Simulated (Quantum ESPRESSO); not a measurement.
# Moments of EuAl4 from a parallel start

Does EuAl4 keep a moment from a parallel start?

Method: PBE with U = 4.8 eV on Eu f (atomic projectors); plane waves with SSSP 1.3 efficiency PBE potentials, no spin-orbit coupling, in Quantum ESPRESSO 7.5.

### 1. Set-up

Symmetry: I4/mmm, No. 139, tetragonal system. The conventional cell has a = 4.336 Å, b = 4.336 Å, c = 11.192 Å, α = 90.00°, β = 90.00°, γ = 90.00°. Eu has 16 Al at 3.32 to 3.54 Å nearest. Nearest to Al lie 8 Al at 2.65 to 3.07 Å and 4 Eu at 3.54 Å. Al has 5 Al at 2.56 to 2.65 Å and 4 Eu at 3.32 Å nearest. Farther neighbours are not listed.

The cell comes from Materials Project 2023-11-01, a database of computed structures, and need not be the stable phase.

### 2. Start 1: ferro +

The signs are those of the starting moments on the seeded atoms, the atoms that are given a moment.

Input file pw.in:

```
&CONTROL
  calculation = 'scf'
  prefix = 'pwscf'
  outdir = './tmp'
  pseudo_dir = './pseudo'
  disk_io = 'nowf'
/
&SYSTEM
  ibrav = 0
  celldm(1) = 8
  nat = 5
  ntyp = 2
  ecutwfc = 50
  ecutrho = 400
  nbnd = 26
  occupations = 'smearing'
  smearing = 'fd'
  degauss = 0.00367493
  nspin = 2
  starting_magnetization(1) = 0.4118
  starting_magnetization(2) = 0
/
&ELECTRONS
  conv_thr = 1d-08
  electron_maxstep = 150
  mixing_beta = 0.3
/
ATOMIC_SPECIES
Eu    151.9640 Eu.paw.z_17.atompaw.wentzcovitch.v1.2.upf
Al     26.9815 Al.pbe-n-kjpaw_psl.1.0.0.UPF
CELL_PARAMETERS alat
  -0.5121006737754    0.5121006737754    1.3218541550691
   0.5121006737754   -0.5121006737754    1.3218541550691
   0.5121006737754    0.5121006737754   -1.3218541550691
ATOMIC_POSITIONS crystal
Eu      0.0000000000    0.0000000000    0.0000000000
Al      0.7500000000    0.2500000000    0.5000000000
Al      0.2500000000    0.7500000000    0.5000000000
Al      0.6142181400    0.6142181400    0.0000000000
Al      0.3857818600    0.3857818600    0.0000000000
K_POINTS automatic
10 10 10 0 0 0
HUBBARD {atomic}
U Eu-4f 4.8000
```

On the command line:

```console
$ OMP_NUM_THREADS=1 mpirun -n 4 pw.x -nk 4 -in pw.in > pw.out
```

What it wrote:

```text
Program PWSCF v.7.5 starts

     file Eu.paw.z_17.atompaw.wentzcovitch.v1.2.upf: wavefunction(s)  6S 0P 5D 0D 4F 0F renormalized
     file Al.pbe-n-kjpaw_psl.1.0.0.UPF: wavefunction(s)  3S 3P renormalized
     Message from routine setup:
     using ibrav=0 with symmetry is DISCOURAGED, use correct ibrav instead

     K-points division:     npool     =       4
     Subspace diagonalization in iterative solution of the eigenvalue problem:

     G-vector sticks info
     --------------------
     sticks:   dense  smooth     PW     G-vecs:    dense   smooth      PW
     Sum        3903    1949    649                95887    33855    6579

     Using Slab Decomposition

     bravais-lattice index     =            0
     lattice parameter (alat)  =       8.0000  a.u.
     unit-cell volume          =     709.9442 (a.u.)^3
     number of atoms/cell      =            5
     number of atomic types    =            2
     number of electrons       =        29.00
     number of Kohn-Sham states=           26
     kinetic-energy cutoff     =      50.0000  Ry
     charge density cutoff     =     400.0000  Ry
     scf convergence threshold =      1.0E-08
     mixing beta               =       0.3000
     number of iterations used =            8  plain     mixing
     Exchange-correlation= SLA  PW   PBX  PBC
                           (   1   4   3   4   0   0   0)
     Hubbard projectors: atomic
     Hubbard parameters of DFT+U (Dudarev formulation) in eV:
     U(Eu-4f) =  4.8000

     Internal variables: lda_plus_u =T, lda_plus_u_kind = 0

     Internal variables: orbital_resolved =F, hub_pot_fix =F, apply_U = F

     celldm(1)=   8.000000  celldm(2)=   0.000000  celldm(3)=   0.000000
     celldm(4)=   0.000000  celldm(5)=   0.000000  celldm(6)=   0.000000

     crystal axes: (cart. coord. in units of alat)
               a(1) = (  -0.512101   0.512101   1.321854 )
               a(2) = (   0.512101  -0.512101   1.321854 )
               a(3) = (   0.512101   0.512101  -1.321854 )

     reciprocal axes: (cart. coord. in units 2 pi/alat)
               b(1) = (  0.000000  0.976371  0.378257 )
               b(2) = (  0.976371  0.000000  0.378257 )
               b(3) = (  0.976371  0.976371  0.000000 )

     PseudoPot. # 1 for Eu read from file:
     Eu.paw.z_17.atompaw.wentzcovitch.v1.2.upf
     Pseudo is Projector augmented-wave + core cor, Zval = 17.0
     Generated using ATOMPAW code
     Shape of augmentation charge: BESSEL
     Using radial grid of 1109 points,  8 beta functions with:
                l(1) =   0
                l(2) =   0
                l(3) =   1
                l(4) =   1
                l(5) =   2
                l(6) =   2
                l(7) =   3
                l(8) =   3
     Q(r) pseudized with 0 coefficients

     PseudoPot. # 2 for Al read from file:
     Al.pbe-n-kjpaw_psl.1.0.0.UPF
     Pseudo is Projector augmented-wave + core cor, Zval =  3.0
     Generated using "atomic" code by A. Dal Corso  v.5.1
     Shape of augmentation charge: PSQ
     Using radial grid of 1135 points,  6 beta functions with:
                l(1) =   0
                l(2) =   0
                l(3) =   1
                l(4) =   1
                l(5) =   2
                l(6) =   2
     Q(r) pseudized with 0 coefficients

     atomic species   valence    mass     pseudopotential
     Eu               17.00   151.96400     Eu( 1.00)
     Al                3.00    26.98150     Al( 1.00)

     Starting magnetic structure
     atomic species   magnetization
     Eu              0.412
     Al              0.000

     16 Sym. Ops., with inversion, found

   Cartesian axes

     site n.     atom                  positions (alat units)
         1        Eu     tau(   1) = (   0.0000000   0.0000000   0.0000000  )
         2        Al     tau(   2) = (   0.0000000   0.5121007   0.6609271  )
         3        Al     tau(   3) = (   0.5121007   0.0000000   0.6609271  )
         4        Al     tau(   4) = (   0.0000000  -0.0000000   1.6238136  )
         5        Al     tau(   5) = (   0.0000000   0.0000000   1.0198947  )

     number of k points=   102  Fermi-Dirac smearing, width (Ry)=  0.0037

     Number of k-points >= 100: set verbosity='high' to print them.

     Dense  grid:    95887 G-vectors     FFT dimensions: (  80,  80,  80)

     Smooth grid:    33855 G-vectors     FFT dimensions: (  60,  60,  60)

     Generating pointlists ...
     new r_m :   0.3237 (alat units)  2.5893 (a.u.) for type    1
     new r_m :   0.2491 (alat units)  1.9929 (a.u.) for type    2

     Initial potential from superposition of free atoms

     starting charge      28.9861, renormalised to      29.0000

     STARTING HUBBARD OCCUPATIONS:

     =================== HUBBARD OCCUPATIONS ===================
     ------------------------ ATOM    1 ------------------------
     Tr[ns(  1)] (up, down, total) =   6.00000  0.00000  6.00000
     Atomic magnetic moment for atom   1 =   6.00000
     [... lines left out ...]
     Number of occupied Hubbard levels =    6.0000

     Atomic wfc used for Hubbard projectors are NOT orthogonalized

     Starting wfcs are   48 randomized atomic wfcs
     Checking if some PAW data can be deallocated...

     Self-consistent Calculation

     iteration #  1     ecut=    50.00 Ry     beta= 0.30
     Davidson diagonalization with overlap
     ethr =  1.00E-02,  avg # of iterations =  3.5

     =================== HUBBARD OCCUPATIONS ===================
     ------------------------ ATOM    1 ------------------------
     Tr[ns(  1)] (up, down, total) =   6.99881  0.02124  7.02005
     Atomic magnetic moment for atom   1 =   6.97757
     [... lines left out ...]
     Number of occupied Hubbard levels =    7.0200

     total energy              =    -800.41647140 Ry
     estimated scf accuracy    <       0.56865536 Ry

     total magnetization       =     7.37 Bohr mag/cell
     absolute magnetization    =     7.65 Bohr mag/cell

     iteration #  2     ecut=    50.00 Ry     beta= 0.30
     Davidson diagonalization with overlap
     ethr =  1.96E-03,  avg # of iterations =  2.2

     total energy              =    -800.57191073 Ry
     estimated scf accuracy    <       0.11048854 Ry

     total magnetization       =     7.13 Bohr mag/cell
     absolute magnetization    =     7.37 Bohr mag/cell

     iteration #  3     ecut=    50.00 Ry     beta= 0.30
     Davidson diagonalization with overlap
     ethr =  3.81E-04,  avg # of iterations =  7.6

     total energy              =    -800.61403084 Ry
     estimated scf accuracy    <       0.04144171 Ry

     total magnetization       =     7.12 Bohr mag/cell
     absolute magnetization    =     7.37 Bohr mag/cell

     [... further iterations left out ...]

     iteration # 10     ecut=    50.00 Ry     beta= 0.30
     Davidson diagonalization with overlap
     ethr =  1.03E-07,  avg # of iterations =  2.1

     total energy              =    -800.62580645 Ry
     estimated scf accuracy    <       0.00000126 Ry

     total magnetization       =     7.04 Bohr mag/cell
     absolute magnetization    =     7.26 Bohr mag/cell

     iteration # 11     ecut=    50.00 Ry     beta= 0.30
     Davidson diagonalization with overlap
     ethr =  4.35E-09,  avg # of iterations =  2.1

     total energy              =    -800.62580693 Ry
     estimated scf accuracy    <       0.00000001 Ry

     total magnetization       =     7.04 Bohr mag/cell
     absolute magnetization    =     7.26 Bohr mag/cell

     iteration # 12     ecut=    50.00 Ry     beta= 0.30
     Davidson diagonalization with overlap
     ethr =  3.74E-11,  avg # of iterations =  5.6

     total energy              =    -800.62580701 Ry
     estimated scf accuracy    <       0.00000006 Ry

     total magnetization       =     7.04 Bohr mag/cell
     absolute magnetization    =     7.26 Bohr mag/cell

     iteration # 13     ecut=    50.00 Ry     beta= 0.30
     Davidson diagonalization with overlap
     ethr =  3.74E-11,  avg # of iterations =  2.5

     Magnetic moment per site  (integrated on atomic sphere of radius R)
     atom   1 (R=0.324)  charge= 15.2167  magn=  6.8949
     atom   2 (R=0.249)  charge=  1.2065  magn= -0.0182
     atom   3 (R=0.249)  charge=  1.2065  magn= -0.0182
     atom   4 (R=0.249)  charge=  1.2784  magn= -0.0118
     atom   5 (R=0.249)  charge=  1.2784  magn= -0.0118

     End of self-consistent calculation

     =================== HUBBARD OCCUPATIONS ===================
     ------------------------ ATOM    1 ------------------------
     Tr[ns(  1)] (up, down, total) =   6.88183  0.01096  6.89279
     Atomic magnetic moment for atom   1 =   6.87087
     [... lines left out ...]
     Number of occupied Hubbard levels =    6.8928

     Number of k-points >= 100: set verbosity='high' to print the bands.

     the Fermi energy is     8.5465 ev

!    total energy              =    -800.62580703 Ry
     total all-electron energy =     -2585.196933 Ry
     estimated scf accuracy    <          9.3E-09 Ry
     smearing contrib. (-TS)   =      -0.00098007 Ry
     internal energy E=F+TS    =    -800.62482696 Ry

     The total energy is F=E-TS. E is the sum of the following terms:
     one-electron contribution =    -111.36913871 Ry
     hartree contribution      =      73.59933452 Ry
     xc contribution           =     -31.68718520 Ry
     ewald contribution        =    -135.64980331 Ry
     Hubbard energy            =       0.02240068 Ry
     one-center paw contrib.   =    -595.54043494 Ry

     total magnetization       =     7.04 Bohr mag/cell
     absolute magnetization    =     7.26 Bohr mag/cell

     convergence has been achieved in  13 iterations

=------------------------------------------------------------------------------=
   JOB DONE.
=------------------------------------------------------------------------------=
```

Run time: 6.5 min. Hardware: 4 MPI ranks of Arm Neoverse V1, shared host; peak memory 1.8 GiB.

Spin moment in the atom's sphere by atom:

```
atom  spin moment in the atom's sphere (μB)
 Eu1                                   6.89
 Al2                                  -0.02
 Al3                                  -0.02
 Al4                                  -0.01
 Al5                                  -0.01
```

Numbers from this step:

```
smearing term TS       : 0.01333 eV
magnetization          : 7.038 μB
absolute magnetization : 7.261 μB
final state            : ferromagnetic
```

### 3. Start 2: no spin polarisation

Changes to pw.in since step 2:

```diff
@@ -14,3 +14,3 @@
   ecutrho = 400
-  nbnd = 26
+  nbnd = 23
   occupations = 'smearing'
@@ -18,5 +18,2 @@
   degauss = 0.00367493
-  nspin = 2
-  starting_magnetization(1) = 0.4118
-  starting_magnetization(2) = 0
 /
```

What it wrote:

```text
[banner, memory and clock lines left out]
Program PWSCF v.7.5 starts

     file Eu.paw.z_17.atompaw.wentzcovitch.v1.2.upf: wavefunction(s)  6S 0P 5D 0D 4F 0F renormalized
     file Al.pbe-n-kjpaw_psl.1.0.0.UPF: wavefunction(s)  3S 3P renormalized
     Message from routine setup:
     using ibrav=0 with symmetry is DISCOURAGED, use correct ibrav instead

     bravais-lattice index     =            0
     lattice parameter (alat)  =       8.0000  a.u.
     unit-cell volume          =     709.9442 (a.u.)^3
     number of atoms/cell      =            5
     number of atomic types    =            2
     number of electrons       =        29.00
     number of Kohn-Sham states=           23
     kinetic-energy cutoff     =      50.0000  Ry
     charge density cutoff     =     400.0000  Ry
     scf convergence threshold =      1.0E-08
     mixing beta               =       0.3000
     number of iterations used =            8  plain     mixing
     Exchange-correlation= SLA  PW   PBX  PBC
                           (   1   4   3   4   0   0   0)
     Hubbard projectors: atomic
     Hubbard parameters of DFT+U (Dudarev formulation) in eV:
     U(Eu-4f) =  4.8000

     Internal variables: lda_plus_u =T, lda_plus_u_kind = 0

     Internal variables: orbital_resolved =F, hub_pot_fix =F, apply_U = F

     celldm(1)=   8.000000  celldm(2)=   0.000000  celldm(3)=   0.000000
     celldm(4)=   0.000000  celldm(5)=   0.000000  celldm(6)=   0.000000

     crystal axes: (cart. coord. in units of alat)
               a(1) = (  -0.512101   0.512101   1.321854 )
               a(2) = (   0.512101  -0.512101   1.321854 )
               a(3) = (   0.512101   0.512101  -1.321854 )

     reciprocal axes: (cart. coord. in units 2 pi/alat)
               b(1) = (  0.000000  0.976371  0.378257 )
               b(2) = (  0.976371  0.000000  0.378257 )
               b(3) = (  0.976371  0.976371  0.000000 )

     PseudoPot. # 1 for Eu read from file:
     Eu.paw.z_17.atompaw.wentzcovitch.v1.2.upf
     Pseudo is Projector augmented-wave + core cor, Zval = 17.0

     PseudoPot. # 2 for Al read from file:
     Al.pbe-n-kjpaw_psl.1.0.0.UPF
     Pseudo is Projector augmented-wave + core cor, Zval =  3.0

     atomic species   valence    mass     pseudopotential
     Eu               17.00   151.96400     Eu( 1.00)
     Al                3.00    26.98150     Al( 1.00)

     16 Sym. Ops., with inversion, found

   Cartesian axes

     site n.     atom                  positions (alat units)
         1        Eu     tau(   1) = (   0.0000000   0.0000000   0.0000000  )
         2        Al     tau(   2) = (   0.0000000   0.5121007   0.6609271  )
         3        Al     tau(   3) = (   0.5121007   0.0000000   0.6609271  )
         4        Al     tau(   4) = (   0.0000000  -0.0000000   1.6238136  )
         5        Al     tau(   5) = (   0.0000000   0.0000000   1.0198947  )

     number of k points=   102  Fermi-Dirac smearing, width (Ry)=  0.0037

     Number of k-points >= 100: set verbosity='high' to print them.

     Dense  grid:    95887 G-vectors     FFT dimensions: (  80,  80,  80)

     Smooth grid:    33855 G-vectors     FFT dimensions: (  60,  60,  60)

     Initial potential from superposition of free atoms

     starting charge      28.9861, renormalised to      29.0000

     STARTING HUBBARD OCCUPATIONS:

     =================== HUBBARD OCCUPATIONS ===================
     ------------------------ ATOM    1 ------------------------
     Tr[ns(  1)] =   6.00000
     [... lines left out ...]
     Number of occupied Hubbard levels =    6.0000

     Atomic wfc used for Hubbard projectors are NOT orthogonalized

     Starting wfcs are   48 randomized atomic wfcs
     Checking if some PAW data can be deallocated...

     Self-consistent Calculation

     iteration #  1     ecut=    50.00 Ry     beta= 0.30
     Davidson diagonalization with overlap
     ethr =  1.00E-02,  avg # of iterations =  2.4

     =================== HUBBARD OCCUPATIONS ===================
     ------------------------ ATOM    1 ------------------------
     Tr[ns(  1)] =   9.54966
     [... lines left out ...]
     Number of occupied Hubbard levels =    9.5497

     total energy              =    -796.02185012 Ry
     estimated scf accuracy    <       5.56891495 Ry

     iteration #  2     ecut=    50.00 Ry     beta= 0.30
     Davidson diagonalization with overlap
     ethr =  1.00E-02,  avg # of iterations =  7.5

     total energy              =    -800.16252730 Ry
     estimated scf accuracy    <      40.75875530 Ry

     [... further iterations left out ...]

     iteration # 47     ecut=    50.00 Ry     beta= 0.30
     Davidson diagonalization with overlap
     ethr =  1.00E-09,  avg # of iterations =  1.3

     total energy              =    -799.86543704 Ry
     estimated scf accuracy    <       0.00000008 Ry

     iteration # 48     ecut=    50.00 Ry     beta= 0.30
     Davidson diagonalization with overlap
     ethr =  2.92E-10,  avg # of iterations =  1.3

     End of self-consistent calculation

     =================== HUBBARD OCCUPATIONS ===================
     ------------------------ ATOM    1 ------------------------
     Tr[ns(  1)] =   6.66866
     [... lines left out ...]
     Number of occupied Hubbard levels =    6.6687

     Number of k-points >= 100: set verbosity='high' to print the bands.

     the Fermi energy is     8.6204 ev

!    total energy              =    -799.86543704 Ry
     total all-electron energy =     -2584.436563 Ry
     estimated scf accuracy    <          2.7E-10 Ry
     smearing contrib. (-TS)   =      -0.00631135 Ry
     internal energy E=F+TS    =    -799.85912569 Ry

     The total energy is F=E-TS. E is the sum of the following terms:
     one-electron contribution =    -109.87743414 Ry
     hartree contribution      =      72.33479078 Ry
     xc contribution           =     -30.51700816 Ry
     ewald contribution        =    -135.64980331 Ry
     Hubbard energy            =       0.13866677 Ry
     one-center paw contrib.   =    -596.28833763 Ry

     convergence has been achieved in  48 iterations
```

Wall time 8.6 min (4 MPI ranks); peak memory 1.5 GiB.

This step gave:

```
smearing term TS : 0.08587 eV
final state      : non-magnetic (no spin polarisation)
```

### 4. Energies of the orders

An order is kept where moments of 0.15 μB or more survive with the typed signs; meshes match where a doubled cell samples the same k points as the first cell.

Orders:

```csv
start,final state,typed order kept,energy over the lowest (meV a seeded atom),largest site moment (μB),net moment (μB a cell of the first run),mesh matched,CPU time (s)
ferro +,ferromagnetic,yes,0,6.895,7.038,yes,1550
no spin polarisation,non-magnetic,-,10345,0,0,yes,2061
```

### 5. The lowest state again, with its states saved

Changes to pw.in since step 3:

```diff
@@ -5,3 +5,3 @@
   pseudo_dir = './pseudo'
-  disk_io = 'nowf'
+  disk_io = 'low'
 /
@@ -14,3 +14,3 @@
   ecutrho = 400
-  nbnd = 23
+  nbnd = 30
   occupations = 'smearing'
@@ -18,2 +18,5 @@
   degauss = 0.00367493
+  nspin = 2
+  starting_magnetization(1) = 0.4118
+  starting_magnetization(2) = 0
 /
```

What it wrote:

```text
     [... lines left out ...]
Program PWSCF v.7.5 starts
     [... lines left out ...]
     number of atoms/cell      =            5
     [... lines left out ...]
     number of electrons       =        29.00
     number of Kohn-Sham states=           30
     kinetic-energy cutoff     =      50.0000  Ry
     charge density cutoff     =     400.0000  Ry
     scf convergence threshold =      1.0E-08
     [... lines left out ...]
     16 Sym. Ops., with inversion, found
     [... lines left out ...]
     number of k points=   102  Fermi-Dirac smearing, width (Ry)=  0.0037
     [... lines left out ...]
     iteration # 13     ecut=    50.00 Ry     beta= 0.30
     [... lines left out ...]
     Magnetic moment per site  (integrated on atomic sphere of radius R)
     atom   1 (R=0.324)  charge= 15.2165  magn=  6.8947
     atom   2 (R=0.249)  charge=  1.2065  magn= -0.0181
     atom   3 (R=0.249)  charge=  1.2065  magn= -0.0181
     atom   4 (R=0.249)  charge=  1.2784  magn= -0.0118
     atom   5 (R=0.249)  charge=  1.2784  magn= -0.0118
     [... lines left out ...]
     Tr[ns(  1)] (up, down, total) =   6.88177  0.01096  6.89273
     [... lines left out ...]
     the Fermi energy is     8.5466 ev
!    total energy              =    -800.62580704 Ry
     [... lines left out ...]
     estimated scf accuracy    <          9.7E-09 Ry
     smearing contrib. (-TS)   =      -0.00098014 Ry
     [... lines left out ...]
     total magnetization       =     7.04 Bohr mag/cell
     absolute magnetization    =     7.26 Bohr mag/cell
     convergence has been achieved in  13 iterations
```

Elapsed: 6.9 min, on 4 MPI ranks; peak memory 1.9 GiB.

This step gave:

| Property | Result |
| --- | --- |
| smearing term TS | 0.01334 eV |
| magnetization | 7.037 μB |
| absolute magnetization | 7.26 μB |
| final state | ferromagnetic |
| largest moment | 6.895 μB |

[end of part 1 of 2]

[Logs and program files are shortened in this print: banners, set-up blocks, solver, clock and traceback lines can be left out without a mark of their own.]

[Logs are printed without paths, hosts, clocks, repeated set-up lines and the standing remarks that a program may print on its own settings, such as how far it seeks lower states.]

[Hosts, paths, dates, database ids (printed as entryN), source tags and the programs' standing remarks are cut or masked in the printed files.]

[Where a cell is said to come from a database of computed structures, the database is the Materials Project.]
